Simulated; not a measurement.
# Formation energy and levels of the hydrogen interstitial H_i (bond centre, by Cl) in NaCl (Fm-3m)

Wanted: the transition levels of a hydrogen interstitial in NaCl (Fm-3m), from a cell of 54 host atoms with 1 H put in.

Method: place-levels on PBEsol runs: charge-transition levels and formation energies with image-charge correction and potential alignment at the atomic sites; PAW set soft_1.

This is a report of a sequence of runs, with most program output left out.

### 1. Starting point

The cell holds 55 atoms: 27 Na, 27 Cl and 1 H. Its edges and angles: a = 11.883 Å, b = 11.883 Å, c = 11.883 Å, α = 60.0°, β = 60.0°, γ = 60.0°. It derives from NaCl (space group Fm-3m). Nearest the centre at fractional (0.417, 0.583, 0.583): H55 at 0.00 Å, Cl28 at 1.40 Å, Na35 at 1.40 Å, Na51 at 3.13 Å, Na47 at 3.13 Å, Na29 at 3.13 Å, Na33 at 3.13 Å, Cl16 at 3.13 Å.

The host's dielectric constants go in as inputs: 2.56 for the electrons alone, 6.02 with the ions, from a response run on this crystal (DFPT, PBEsol) at that run's own cell.

The cell's shortest repeat is 11.9 Å.

### 2. Charge states

A transition level is the Fermi level at which two charge states cost the same, so each charge needs its own total energy, at its own relaxed structure.

Each atom starts 0.05 Å or so off its site in a random direction: a symmetric start keeps its symmetry, and would miss off-centre moves and Jahn–Teller distortions. Forces are taken at one point at (¼, ¼, ¼). The cell holds 1 electron more than the neutral one, with a uniform background that keeps it neutral on the whole.

The sampling was tested on the host first: at the k-points planned (1x1x1 shifted 0.25 0.25 0.25) its energy lies 0.005 eV an atom from the dense-mesh value, under the bound of 0.02 eV set for this test; that bounds the host's error, not the defect's.

One of the inputs; charge, spin and start change from state to state.

qm1.relax/input.yaml

```yaml
crystal:
  lattice:
    - [0.0, 8.4028819, 8.4028819]
    - [8.4028819, 0.0, 8.4028819]
    - [8.4028819, 8.4028819, 0.0]
  atoms:
    - { symbol: Na, position: [0.0, 0.0, 0.0] }
    - { symbol: Cl, position: [0.16666667, 0.16666667, 0.16666667] }
[... 7 atom lines left out ...]
    - { symbol: Cl, position: [0.16666667, 0.5, 0.5] }
[... 1 atom line left out ...]
    - { symbol: Cl, position: [0.16666667, 0.5, 0.83333333] }
[... 3 atom lines left out ...]
    - { symbol: Cl, position: [0.16666667, 0.83333333, 0.5] }
    - { symbol: Na, position: [0.0, 0.66666667, 0.66666667] }
[... 3 atom lines left out ...]
    - { symbol: Na, position: [0.33333333, 0.0, 0.33333333] }
[... 2 atom lines left out ...]
    - { symbol: Cl, position: [0.5, 0.16666667, 0.83333333] }
    - { symbol: Na, position: [0.33333333, 0.33333333, 0.0] }
[... 2 atom lines left out ...]
    - { symbol: Cl, position: [0.5, 0.5, 0.5] }
    - { symbol: Na, position: [0.33333333, 0.33333333, 0.66666667] }
    - { symbol: Cl, position: [0.5, 0.5, 0.83333333] }
[... 1 atom line left out ...]
    - { symbol: Cl, position: [0.5, 0.83333333, 0.16666667] }
    - { symbol: Na, position: [0.33333333, 0.66666667, 0.33333333] }
    - { symbol: Cl, position: [0.5, 0.83333333, 0.5] }
    - { symbol: Na, position: [0.33333333, 0.66666667, 0.66666667] }
[... 9 atom lines left out ...]
    - { symbol: Na, position: [0.66666667, 0.33333333, 0.33333333] }
    - { symbol: Cl, position: [0.83333333, 0.5, 0.5] }
    - { symbol: Na, position: [0.66666667, 0.33333333, 0.66666667] }
[... 3 atom lines left out ...]
    - { symbol: Na, position: [0.66666667, 0.66666667, 0.33333333] }
[... 1 atom line left out ...]
    - { symbol: Na, position: [0.66666667, 0.66666667, 0.66666667] }
[... 1 atom line left out ...]
    - { symbol: H, position: [0.416667, 0.583333, 0.583333] }
  host:
    repeats: [3, 3, 3]
    atoms:
      - { symbol: Na, position: [0.0, 0.0, 0.0] }
      - { symbol: Cl, position: [0.5, 0.5, 0.5] }
total_charge: -1
basis:
  ecutwfc: 420
  xc_grid: 2
hamiltonian:
  xc: pbesol
  pseudopotentials: { kind: paw, paw: { folder: soft_1 }, xc_functional: pbe }
kpoints:
  mp_grid: { grid: [1, 1, 1], shift: [0.25, 0.25, 0.25] }
scf:
  occupations: { method: fixed }
  max_iter: 80
output:
  forces: true
  charged_corrections:
    epsilon: 2.56
    static_epsilon: 6.02
    defect_position: [0.416667, 0.583333, 0.583333]
relax:
  f_tol: 0.02
  max_steps: 80
  random_displacement: { amplitude: 0.05, seed: 5131 }
checkpoint:
  write: "../qm1.relax.run"
  compress: false
  write_wavefunctions: true
  write_every: 100000
```

Command:

```
$ dft run input.yaml --threads 4 --pin off --max-ram 7536MiB --backend cpu --events-out ev --progress --plain --runs-dir out
```

The relaxed structure is kept and the sampling changed to a 2×2×2 shifted mesh.

The run of this state that the levels use, under PBEsol:

qm1.point/input.yaml

```yaml
crystal:
  checkpoint: "../qm1.relax.run"
  host: checkpoint
total_charge: -1
basis:
  ecutwfc: 420
  xc_grid: 2
hamiltonian:
  xc: pbesol
  pseudopotentials: { kind: paw, paw: { folder: soft_1 }, xc_functional: pbe }
kpoints:
  mp_grid: { grid: [2, 2, 2], shift: [0.5, 0.5, 0.5] }
scf:
  occupations: { method: fermi_dirac, width: 0.01 }
  max_iter: 80
output:
  forces: true
  eigenvalues: true
  charged_corrections:
    epsilon: 2.56
    static_epsilon: 6.02
    defect_position: [0.416667, 0.583333, 0.583333]
  eigenstates: { localisation: true }
  populations: true
  band_densities: [{ bands: [v1, v1] }, { bands: [c1, c1] }]
  write_density: true
  write_potential: true
  volumetric_format: npy
checkpoint:
  read: "../qm1.relax.run"
  write: "../qm1.point.run"
  compress: false
  write_wavefunctions: false
  write_every: 100000
```

Relaxations under PBEsol at one point at (¼, ¼, ¼); times on 4 threads of Intel Xeon Platinum 8375C at 2.90GHz (Ice Lake), shared host:

```tsv
charge	moment (μB)	occupations	outcome	steps	largest displacement against the far atoms (Å)	time
−1	0	fixed	converged	16	1.98	2.4 min
0	1	fixed	converged	17	1.98	4.1 min
+1	0	fixed	converged	12	1.38	74 s
```

Single points under PBEsol at a 2×2×2 shifted mesh; times on 4 threads of Intel Xeon Platinum 8375C at 2.90GHz (Ice Lake), shared host:

```tsv
charge	moment (μB)	occupations	outcome	time
−1	0	fermi-dirac	converged	45 s
0	1	fermi-dirac	converged	87 s
+1	0	fermi-dirac	converged	47 s
```

Distances (Å) from H55 to the nearest atoms after relaxation with PBEsol:

```tsv
charge	moment (μB)	1.	2.	3.	4.	5.	6.
−1	0	Na 2.13	Na 2.14	Na 2.14	Na 2.14	Cl 2.81	Cl 2.81
0	1	Na 2.42	Na 2.43	Na 2.43	Na 2.43	Cl 2.51	Cl 2.51
+1	0	Cl 1.56	Cl 1.57	Na 2.39	Na 2.39	Cl 3.42	Cl 3.43
```

### 3. Placing the levels, PBEsol

A charged cell interacts with its images and the background, and its potential has another zero than the host's. place-levels removes the first by a point-charge model, screened by the static dielectric constant since the ions have relaxed around the charge, and the second by comparing potentials at atoms far from the defect.

The host is a run of the defect-free crystal in the same cutoffs, grids and k-points, so that basis and sampling errors cancel in part in the differences. Its band edges come from a run of the primitive cell that searches the zone for them. Chemical potentials are energies per atom of H (H2 molecule), run with the same functional and cutoff.

levels.point.yaml

```yaml
host:
  run: host.point.run
  levels_from: { run: edges.point.run }
states: [qm1.point.run, q0_M1.point.run, qp1.point.run]
geometry_from:
  qm1.point.run: qm1.relax.run
  q0_M1.point.run: q0_M1.relax.run
  qp1.point.run: qp1.relax.run
chemical_potentials:
  H:
    energy: -15.609228
    dataset: "<sha256 of the dataset>"
epsilon: 2.56
static_epsilon: 6.02
vertical:
  - { from: qm1.point.run, to: qm1.point_neutral.run }
  - { from: qp1.point.run, to: qp1.point_neutral.run }
```

Command:

```
$ dft place-levels levels.point.yaml -- --threads 4 --pin off --max-ram 7536MiB
```

Elapsed: 0.36 s, on 4 threads of Intel Xeon Platinum 8375C at 2.90GHz (Ice Lake), shared host.

Levels between the charges placed, in eV above the valence top:

```tsv
	gap (eV)	(+1/0)	(0/−1)
PBEsol	5.01	3.46	3.40
```

Corrections by state:

```tsv
charge	moment (μB)	image terms and alignment (eV)	band filling (eV)	ε used	over the lowest of its charge, as the program ranks them, band filling apart (eV)
+1	0.0	0.338	-	6.02	0.000
0	1.0	0.000	-	-	0.000
−1	0.0	0.299	-	6.02	0.000
```

The charged structures listed were also run neutral, and place-levels reads from each pair, by the potential or the spins, how wide the charge is by which they differ; that can be the carrier of either run.

```tsv
charge	rms radius (Å)	spread where it is widest against the cell (Å)	wide from (Å)	reading
+1	5.0	4.07	1.68	wide
−1	1.4	0.82	1.68	narrow
```

The neutral runs of these pairs need not share the spin of the lowest neutral state, and very wide values only mean spread over the cell.

From the program's caveats on the states, each cut to its opening words:

- charge +1: it parts from the run at its places by a charge that spreads by about 4.1 Å along one vector (1.7 Å or more is wide), by its potential at epsilon 2.56, taken [...]
- charge +1, 0 (1 μB), −1: its alignment with the host at atomic sites is doubtful: the cell is too small to show whether the defect's potential has decayed: take a larger one
- charge +1: the far atoms show a dipole or second moment of the defect's charge, for which the correction takes or leaves out 0.105 eV: further moments aren't read, and [...]
- charge 0 (1 μB): flagged: stability check not made

The host's formation energy from the elements is -1.854 eV per atom; it sets how far the chemical potentials can move.

Limit set by the element alone; other compounds of these elements are not counted. Chemical potentials from the elements' reference states: Cl 0.00 eV, Na -3.71 eV, H 0.00 eV. Formation energies (Cl-rich), with the Fermi level at the valence top and at the conduction bottom (gap 5.01 eV):

```tsv
charge	at valence top (eV)	at conduction bottom (eV)	correction included (eV)
+1	-1.04	3.97	0.34
0	2.42	2.42	0.00
−1	5.82	0.80	0.30
```

```tsv
Fermi level (eV)	lowest formation energy (eV)
0.00	-1.04
0.46	-0.59
0.91	-0.13
1.37	0.32
1.82	0.78
2.28	1.23
2.74	1.69
3.19	2.15
3.65	2.17
4.10	1.71
4.56	1.26
5.01	0.80
```

Limit set by the element alone; other compounds of these elements are not counted. Chemical potentials from the elements' reference states: Na 0.00 eV, Cl -3.71 eV, H 0.00 eV. Formation energies (Na-rich), with the Fermi level at the valence top and at the conduction bottom (gap 5.01 eV):

```tsv
charge	at valence top (eV)	at conduction bottom (eV)	correction included (eV)
+1	-1.04	3.97	0.34
0	2.42	2.42	0.00
−1	5.82	0.80	0.30
```

```tsv
Fermi level (eV)	lowest formation energy (eV)
0.00	-1.04
0.46	-0.59
0.91	-0.13
1.37	0.32
1.82	0.78
2.28	1.23
2.74	1.69
3.19	2.15
3.65	2.17
4.10	1.71
4.56	1.26
5.01	0.80
```

### 4. The same at the relaxations' own k-points

The relaxations' own energies give the levels at their sampling, for comparison.

levels.relax_mesh.yaml

```yaml
host:
  run: host.relax.run
  levels_from: { run: edges.relax.run }
states: [qm1.relax.run, q0_M1.relax.run, qp1.relax.run]
chemical_potentials:
  H:
    energy: -15.609228
    dataset: "<sha256 of the dataset>"
```

Command:

```
$ dft place-levels levels.relax_mesh.yaml -- --threads 4 --pin off --max-ram 7536MiB
```

The job ended after 0.14 s (4 threads).

Levels between neighbouring charges, in eV above the valence top:

```tsv
	gap (eV)	(+1/0)	(0/−1)
one point at (¼, ¼, ¼)	5.01	3.47	3.36
a 2×2×2 shifted mesh	5.01	3.46	3.40
```

Going from one point at (¼, ¼, ¼) to a 2×2×2 shifted mesh moves the levels that carry no band-filling term by up to 0.04 eV and formation energies against the elements by up to 0.05 eV.

### 5. A changed set-up

In this try the input is made faulty on purpose, to show what that does.

A choice is tested by changing it alone.

levels.try0.yaml is levels.point.yaml with these lines changed:

```diff
-static_epsilon: 6.02
+static_epsilon: 2.56
```

Command:

```
$ dft place-levels levels.try0.yaml -- --threads 4 --pin off --max-ram 7536MiB
```

Run time: 0.36 s. Hardware: 4 threads of Intel Xeon Platinum 8375C at 2.90GHz (Ice Lake), shared host.

The change: the electronic dielectric constant for relaxed ions.

Levels in eV above the valence top; the changed ones are not the defect's:

```tsv
	gap (eV)	(+1/0)	(0/−1)
changed	5.01	3.18	3.68
as set up	5.01	3.46	3.40
```

The largest shift is 0.29 eV.

### 6. Outcome

- gap of the host: 5.01 eV (PBEsol)
- level (plus 1/0): 3.46 eV above the valence top, not a change between lowest states
- level (0/minus 1): 3.40 eV above the valence top, not a change between lowest states
- level (plus 1/minus 1): 3.43 eV above the valence top
- lowest of the charges placed, just above the valence top (0.02 eV): +1
- lowest of the charges placed, just below the conduction bottom (0.02 eV): −1
- lowest formation energy at mid-gap of the charges run, Cl-rich: 1.46 eV
- lowest formation energy at mid-gap of the charges run, Na-rich: 1.46 eV

**Reading.** Of the charges placed (−1, 0 and +1), the lowest changes at 3.43 eV (+1/−1) above the valence top, in a gap of 5.01 eV. (+1/−1) passes over charge 0, which lies 0.03 eV above the two there; a lower structure or spin state of it, if missed, would change that. Charges above +1 and below −1 were not placed, so these runs say nothing of levels that involve them. States placed: +1 at 0 μB; 0 at 1 μB; −1 at 0 μB. Other spin states or structures, where not listed, weren't placed. At charge −1, 0 and +1 the atom put in ends up to 2.0 Å from its starting place, so the name tells the start alone and the levels can join different sites. H is taken at its element; compounds, which aren't counted here, bound the chemical potentials and would shift these formation energies. Going from one point at (¼, ¼, ¼) to a 2×2×2 shifted mesh moves the levels that carry no band-filling term by up to 0.04 eV and formation energies against the elements by up to 0.05 eV. The program doubts the alignment of potentials for at least one state, a sign that the cell is small. Limits: PBEsol makes the gap too small and tends to spread out bound carriers; where a gas molecule sets a chemical potential or the host's formation energy, its binding is uncorrected.

[Logs are printed without paths, hosts, clocks, repeated set-up lines and the standing remarks that a program may print on its own settings, such as how far it seeks lower states.]

[Hosts, paths, dates, database ids (printed as entryN), source tags and the programs' standing remarks are cut or masked in the printed files.]

[Where a table of states has a column of steps, it counts the stored structures, which are thinned; the runs took as many ionic steps or more.]

[A defect's name tells the site on which it was built; relaxed atoms can leave that site.]

[For some hosts the program warned that the k-mesh of the response run may be too coarse for force constants and the static dielectric constant; such warnings are not shown here.]
